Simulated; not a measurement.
**NaTaO3 (Pnma): a many-body input that goes wrong, and its mend**

Aim: the G0W0 gap of NaTaO3 (Pnma). The first input has a fault.

Calculated with an electronic-structure code; G0W0 on LDA, plane waves, PAW.

### Step 1. Starting point

The structure is orthorhombic, space group Pnma (No. 62). The conventional cell has a = 5.521 Å, b = 7.789 Å, c = 5.477 Å, α = 90.00°, β = 90.00°, γ = 90.00°. Na has 9 O at 2.42 to 2.94 Å nearest. Ta has 6 O at 1.98 Å nearest. O has 2 Ta at 1.98 Å and 3 Na at 2.42 to 2.94 Å nearest. O has 2 Ta at 1.98 Å and 3 Na at 2.43 to 2.74 Å nearest. Farther neighbours and most contacts between anions are not listed.

The cell and positions come from the Crystallography Open Database and are kept as given unless a step says otherwise. Spin-orbit coupling is left out unless a step names it. The default PAW set here is soft_2. Its files were made with PBE.

### Step 2. First try

input.yaml reads:

```yaml
crystal:
  lattice:
    - [5.5212, 0.0, 0.0]
    - [0.0, 7.789, 0.0]
    - [0.0, 0.0, 5.4768]
  atoms:
    - { symbol: Na, position: [0.518, 0.25, 0.0023] }
    - { symbol: Na, position: [0.482, 0.75, 0.9977] }
    - { symbol: Na, position: [0.982, 0.75, 0.5023] }
    - { symbol: Na, position: [0.018, 0.25, 0.4977] }
    - { symbol: Ta, position: [0.0, 0.0, 0.0] }
    - { symbol: Ta, position: [0.0, 0.5, 0.0] }
    - { symbol: Ta, position: [0.5, 0.0, 0.5] }
    - { symbol: Ta, position: [0.5, 0.5, 0.5] }
    - { symbol: O, position: [0.9899, 0.25, 0.9384] }
    - { symbol: O, position: [0.0101, 0.75, 0.0616] }
    - { symbol: O, position: [0.5101, 0.75, 0.4384] }
    - { symbol: O, position: [0.4899, 0.25, 0.5616] }
    - { symbol: O, position: [0.2845, 0.031, 0.2143] }
    - { symbol: O, position: [0.7155, 0.531, 0.7857] }
    - { symbol: O, position: [0.2155, 0.969, 0.7143] }
    - { symbol: O, position: [0.7845, 0.469, 0.2857] }
    - { symbol: O, position: [0.7155, 0.969, 0.7857] }
    - { symbol: O, position: [0.2845, 0.469, 0.2143] }
    - { symbol: O, position: [0.7845, 0.031, 0.2857] }
    - { symbol: O, position: [0.2155, 0.531, 0.7143] }
kpoints:
  mp_grid: { grid: [2, 2, 2] }
hamiltonian:
  xc: lda
scf:
  occupations: { method: fixed }
gw:
  n_empty_bands: 382
  ecut_chi: 10
  qp_bands: [v4, c4]
  qp_kpoints: band_edges
  screening: { model: contour_deformation }
```

Started as:

```console
$ dft run input.yaml --threads 24 --pin off --max-ram 82944MiB --backend cuda --events-out ev --progress --plain --runs-dir out --devices 1 --max-vram 78GiB
```

Numbers of over 12 decimals in the logs are rounded to 6 here.

The program printed:

```text
GPUs: using 1 of 1 available (devices: 1).
Engine: dft, aarch64-unknown-linux-gnu
Pseudopotentials: kind: paw
Pseudopotential: Na, paw, valence charge 9, recommended cutoff 420 eV (normal), Na.paw
Pseudopotential: Ta, paw, valence charge 13, recommended cutoff 420 eV (normal), Ta.paw
Pseudopotential: O, paw, valence charge 6, recommended cutoff 420 eV (normal), O.paw
Functional definition: SPW92
  exchange = slater_x
  correlation = pw_c
[...]
Crystal: 20 atoms, lattice volume = 235.528 Å³
Basis set: ecut = 420 eV, 4555 PW (Γ)
Bands: 100, of which v1, the nominal top of the filled ones, is band 80 counted from 1 (79 counted from 0)
Symmetry: 8 space group operations
Space group: Pnma (ITA 62), of the structure as read, at distance tolerance 6.2e-5 Å
k-points: 8
Non-local potential: Na, projectors of the file, l = 0: 3, l = 1: 2, l = 2: 1
Non-local potential: Ta, projectors of the file, l = 0: 3, l = 1: 2, l = 2: 2, l = 3: 1
Non-local potential: O, projectors of the file, l = 0: 2, l = 1: 2, l = 2: 1
PAW form: soft (Blöchl's): semilocal exchange-correlation on the pseudo side does not see the compensation charge
PAW frozen core: Na, regenerated for the run's functional, and the local potential with it (the file was generated under x = pbe(κ = 0.804, μ = 0.219515), c = pbe(β = 0.066725))
PAW frozen core: Ta, regenerated for the run's functional, and the local potential with it (the file was generated under x = pbe(κ = 0.804, μ = 0.219515), c = pbe(β = 0.066725))
PAW frozen core: O, regenerated for the run's functional, and the local potential with it (the file was generated under x = pbe(κ = 0.804, μ = 0.219515), c = pbe(β = 0.066725))
PAW one-centre angular grid: Na, 110 points (default); XC on 64 Gauss nodes
PAW one-centre angular grid: Ta, 590 points (default); XC on 64 Gauss nodes
PAW one-centre angular grid: O, 110 points (default); XC on 64 Gauss nodes
Initial density: superposition of atomic densities (neutral atoms: chi_scale 0, normalization atom), corrected by the library's trained network
Initial wavefunctions: pseudopotential atomic-orbital guess
[...]
Functional: x = slater, c = lda
SCF iter   1: F=—  HF=-51284.005589 eV  |F-HF|=—  |Δ(HF+E_count)|=         —  Δρ=1.86e-2  dr2=7.44e-1  ethr=1.77e-3  ⟨swp⟩=4.6  Hψ=2744  notcnv=0  defer=134
preconditioner: auto → Resta (q_TF=auto, 2.558 Å⁻¹)  ε∞=4.1  [insulator: Δε(μ)=2.254 eV  Ē_g=15.074 eV  n_scr=62 (ndim 8)  ℏωp=26.5 eV  f_vac=0.021  ε∞_Penn≈4.1]
SCF iter   2: F=—  HF=-51283.823895 eV  |F-HF|=—  |Δ(HF+E_count)|=   1.82e-1  Δρ=5.86e-3  dr2=4.02e-2  ethr=4.65e-4  ⟨swp⟩=2.0  Hψ=1271  notcnv=0  defer=134
SCF iter   3: F=—  HF=-51283.812680 eV  |F-HF|=—  |Δ(HF+E_count)|=   1.12e-2  Δρ=2.12e-3  dr2=6.76e-3  ethr=2.52e-5  ⟨swp⟩=2.0  Hψ=1097  notcnv=0  defer=138
SCF iter   4: F=—  HF=-51283.810768 eV  |F-HF|=—  |Δ(HF+E_count)|=   1.91e-3  Δρ=5.42e-4  dr2=5.55e-4  ethr=4.22e-6  ⟨swp⟩=2.2  Hψ=1029  notcnv=0  defer=140
SCF iter   5: F=—  HF=-51283.810664 eV  |F-HF|=—  |Δ(HF+E_count)|=   1.04e-4  Δρ=2.17e-4  dr2=9.86e-5  ethr=3.47e-7  ⟨swp⟩=2.2  Hψ=1122  notcnv=0  defer=100
SCF iter   6: F=—  HF=-51283.810649 eV  |F-HF|=—  |Δ(HF+E_count)|=   1.57e-5  Δρ=7.96e-5  dr2=1.50e-5  ethr=6.16e-8  ⟨swp⟩=2.0  Hψ=1074  notcnv=0  defer=100
SCF iter   7: F=—  HF=-51283.810646 eV  |F-HF|=—  |Δ(HF+E_count)|=   2.16e-6  Δρ=1.83e-5  dr2=9.81e-7  ethr=9.40e-9  ⟨swp⟩=2.1  Hψ=1038  notcnv=0  defer=100
SCF iter   8: F=-51283.810646 eV  HF=-51283.810646 eV  |F-HF|=6.48e-9  |Δ(HF+E_count)|=   2.28e-7  Δρ=2.21e-6  dr2=1.58e-8  ethr=6.25e-11  ⟨swp⟩=10.9  Hψ=3271  notcnv=0
SCF 1 converged in 8 iterations: F = -51283.810646 eV  dr2 = 1.58e-8
[...]
NSCF: frozen V_eff on 8 k-points
[...]
SCF converged after 8 iterations
[...]
0    84     10.2408   -12.9687    -3.9393   -19.0141  0.8183    12.4561    12.3470  root ?
     1    77      7.0684   -25.6056     4.0060   -20.4601  0.8025     5.9018     5.9289  root
     1    78      7.0684   -25.6056     4.0060   -20.4601  0.8025     5.9018     5.9289  root
     1    79      7.2104   -25.5550     3.9472   -20.5261  0.8045     6.1055     6.1287  root
     1    80      7.2104   -25.5550     3.9472   -20.5261  0.8045     6.1055     6.1287  root
     1    81     11.5365   -14.5195    -3.9077   -20.3236  0.8097    13.5176    13.4329  root
     1    82     11.5365   -14.5195    -3.9077   -20.3236  0.8097    13.5176    13.4329  root
     1    83     11.5655   -14.6885    -3.8718   -20.4261  0.8094    13.5122    13.4313  root
     1    84     11.5655   -14.6885    -3.8718   -20.4261  0.8094    13.5122    13.4313  root
     2    77      7.1071   -25.4153     3.9342   -20.4118  0.8041     6.0149     6.0377  root
     2    78      7.1071   -25.4153     3.9342   -20.4118  0.8041     6.0149     6.0377  root
     2    79      7.4640   -25.9292     3.9856   -20.8319  0.8049     6.3278     6.3523  root
     2    80      7.4640   -25.9292     3.9856   -20.8319  0.8049     6.3278     6.3523  root
     2    81     10.1837   -12.8632    -3.9563   -18.9125  0.8177    12.3850    12.2767  root ?
     2    82     10.1837   -12.8632    -3.9563   -18.9125  0.8177    12.3850    12.2767  root ?
     2    83     11.4555   -14.3898    -3.8734   -20.1301  0.8099    13.4032    13.3224  root
     2    84     11.4555   -14.3898    -3.8734   -20.1301  0.8099    13.4032    13.3224  root
[...]
3    81     12.1552   -13.5876    -4.2846   -19.8205  0.8030    14.2067    14.1035  root ?
     3    82     12.1552   -13.5876    -4.2846   -19.8205  0.8030    14.2067    14.1035  root ?
     3    83     12.1572   -13.5973    -4.2871   -19.8323  0.8031    14.2079    14.1052  root ?
     3    84     12.1572   -13.5973    -4.2871   -19.8323  0.8031    14.2079    14.1052  root ?
[...]
6    81     12.1251   -13.4893    -4.2670   -19.6974  0.8039    14.1688    14.0662  root ?
     6    82     12.1251   -13.4893    -4.2670   -19.6974  0.8039    14.1688    14.0662  root ?
     6    83     12.1251   -13.4893    -4.2670   -19.6974  0.8039    14.1688    14.0662  root ?
     6    84     12.1251   -13.4893    -4.2670   -19.6974  0.8039    14.1688    14.0662  root ?
[...]
7    80      7.1045   -25.4871     3.9548   -20.4530  0.8040     6.0019     6.0252  root
     7    81     11.5375   -14.6029    -3.9016   -20.3941  0.8087    13.5117    13.4269  root
     7    82     11.5375   -14.6029    -3.9016   -20.3941  0.8087    13.5117    13.4269  root
     7    83     11.5375   -14.6029    -3.9016   -20.3941  0.8087    13.5117    13.4269  root
     7    84     11.5375   -14.6029    -3.9016   -20.3941  0.8087    13.5117    13.4269  root
```

The job ended after 5.2 s (1 × NVIDIA GB200 (shared by 2 runs) with 24 threads of Arm Neoverse V2, shared host; peak memory 1.7 GiB; 18 s of CPU time).

Reading the cycles: dr2 is the Hartree energy of the density residual (eV), the measure of convergence; HF is the Harris–Foulkes estimate of the energy, which meets the free energy F at convergence.

**What went wrong?**

The run ended normally, though the input holds a fault or crude settings.

The fault: screening cutoff of 10 eV. Nearly all local fields and short-range correlation are left out.

It printed a gap of 5.64 eV, which is an artefact of the settings.

### Step 3. A better input

G0W0 replaces the xc potential by the self-energy, built once from these orbitals. Only a window of levels is corrected, while the sums run over the empty bands that the input names.

input.yaml, as its differences from that of step 2:

```diff
@@ -33,4 +33,4 @@
 gw:
-  n_empty_bands: 382
-  ecut_chi: 10
+  n_empty_bands: 456
+  ecut_chi: 90
   qp_bands: [v4, c4]
```

The program printed:

```text
GPUs: using 1 of 1 available (devices: 1).
[...]
Crystal: 20 atoms, lattice volume = 235.528 Å³
Basis set: ecut = 420 eV, 4555 PW (Γ)
Bands: 100, of which v1, the nominal top of the filled ones, is band 80 counted from 1 (79 counted from 0)
[... 1 set-up line as in the run before ...]
[...]
k-points: 8
[...]
SCF iter   1: F=—  HF=-51284.005589 eV  |F-HF|=—  |Δ(HF+E_count)|=         —  Δρ=1.86e-2  dr2=7.44e-1  ethr=1.77e-3  ⟨swp⟩=4.6  Hψ=2744  notcnv=0  defer=134
[...]
SCF iter   8: F=-51283.810646 eV  HF=-51283.810646 eV  |F-HF|=6.48e-9  |Δ(HF+E_count)|=   2.28e-7  Δρ=2.21e-6  dr2=1.58e-8  ethr=6.25e-11  ⟨swp⟩=10.9  Hψ=3271  notcnv=0
SCF 1 converged in 8 iterations: F = -51283.810646 eV  dr2 = 1.58e-8
[...]
NSCF: frozen V_eff on 8 k-points
[...]
SCF converged after 8 iterations
[...]
0    84     10.2408   -12.9687    -4.8020   -19.0141  0.7880    11.5116    11.4843  root
     1    77      7.0684   -25.6056     4.8841   -20.4601  0.7270     6.8055     6.8069  root
     1    78      7.0684   -25.6056     4.8841   -20.4601  0.7270     6.8055     6.8069  root
     1    79      7.2104   -25.5550     4.8058   -20.5261  0.7284     6.9863     6.9873  root
     1    80      7.2104   -25.5550     4.8058   -20.5261  0.7284     6.9863     6.9873  root
     1    81     11.5365   -14.5195    -4.5240   -20.3236  0.7708    12.8482    12.8167  root
     1    82     11.5365   -14.5195    -4.5240   -20.3236  0.7708    12.8482    12.8167  root
     1    83     11.5655   -14.6885    -4.4582   -20.4261  0.7694    12.8764    12.8450  root
[...]
7    81     11.5375   -14.6029    -4.5148   -20.3941  0.7692    12.8460    12.8138  root
     7    82     11.5375   -14.6029    -4.5148   -20.3941  0.7692    12.8460    12.8138  root
     7    83     11.5375   -14.6029    -4.5148   -20.3941  0.7692    12.8460    12.8138  root
     7    84     11.5375   -14.6029    -4.5148   -20.3941  0.7692    12.8460    12.8138  root
```

Wall time 4.7 s (1 × NVIDIA GB200 (shared by 2 runs) with 24 threads); peak memory 1.9 GiB.

This step gave:

```yaml
bands_summed: 536
rpa_eps_infinity_on_this_mesh_eigenvalues: 5.661, 6.187, 6.473
plane_waves_in_the_screening_matrix: 477
q_points_in_the_mesh: 8
g0w0_gap_on_the_mesh: 3.935 eV
k_of_the_valence_top: 0, 0, 0
k_of_the_conduction_bottom: 0, 0, 0
starting_gap_on_the_mesh: 2.554 eV
z_at_the_valence_top: 0.7306
z_at_the_conduction_bottom: 0.7906
least_direct_g0w0_gap_on_the_computed_points: 3.935 eV
```

The gap on the mesh goes from 2.55 eV to 3.94 eV, a correction of +1.38 eV. Between the two edge states, bare exchange in place of the xc potential would open the gap by 10.74 eV, and correlation takes back 9.36 eV.

### Step 4. What came out

- first try: converged after 5.2 s
- better run: G0W0 gap on the mesh 3.94 eV (2×2×2 mesh, 456 empty bands, screening to 90 eV)

**Reading.** The second run differs in: empty bands and screening cutoff (eV). Bands and cutoff are finite, so the gap is not at the basis limit. The miss can reach some tenths of an eV and take either sign; the mesh is an error of its own. The 2×2×2 mesh is coarse for this cell (its supercell is 11 Å along the shortest edge). The RPA ε∞ on it, from the LDA start, is 5.66, 6.19 and 6.47; such meshes misread the long-range screening, most where the gap is narrow. The many-body steps are scalar-relativistic: spin-orbit coupling is not in them.

[Paths, hosts, dates, memory and timing lines, banners, echoed tables and standing remarks are left out of the program output.]

[Logs are printed without paths, hosts, clocks, repeated set-up lines and the standing remarks that a program may print on its own settings, such as how far it seeks lower states.]

[Runs of the session that timed out or met a known fault of the program may be left out.]

[Cells called generated may have been cut or substituted from an entry of the Crystallography Open Database or the Materials Project.]

[Hosts, paths, dates, database ids (printed as entryN), source tags and the programs' standing remarks are cut or masked in the printed files.]
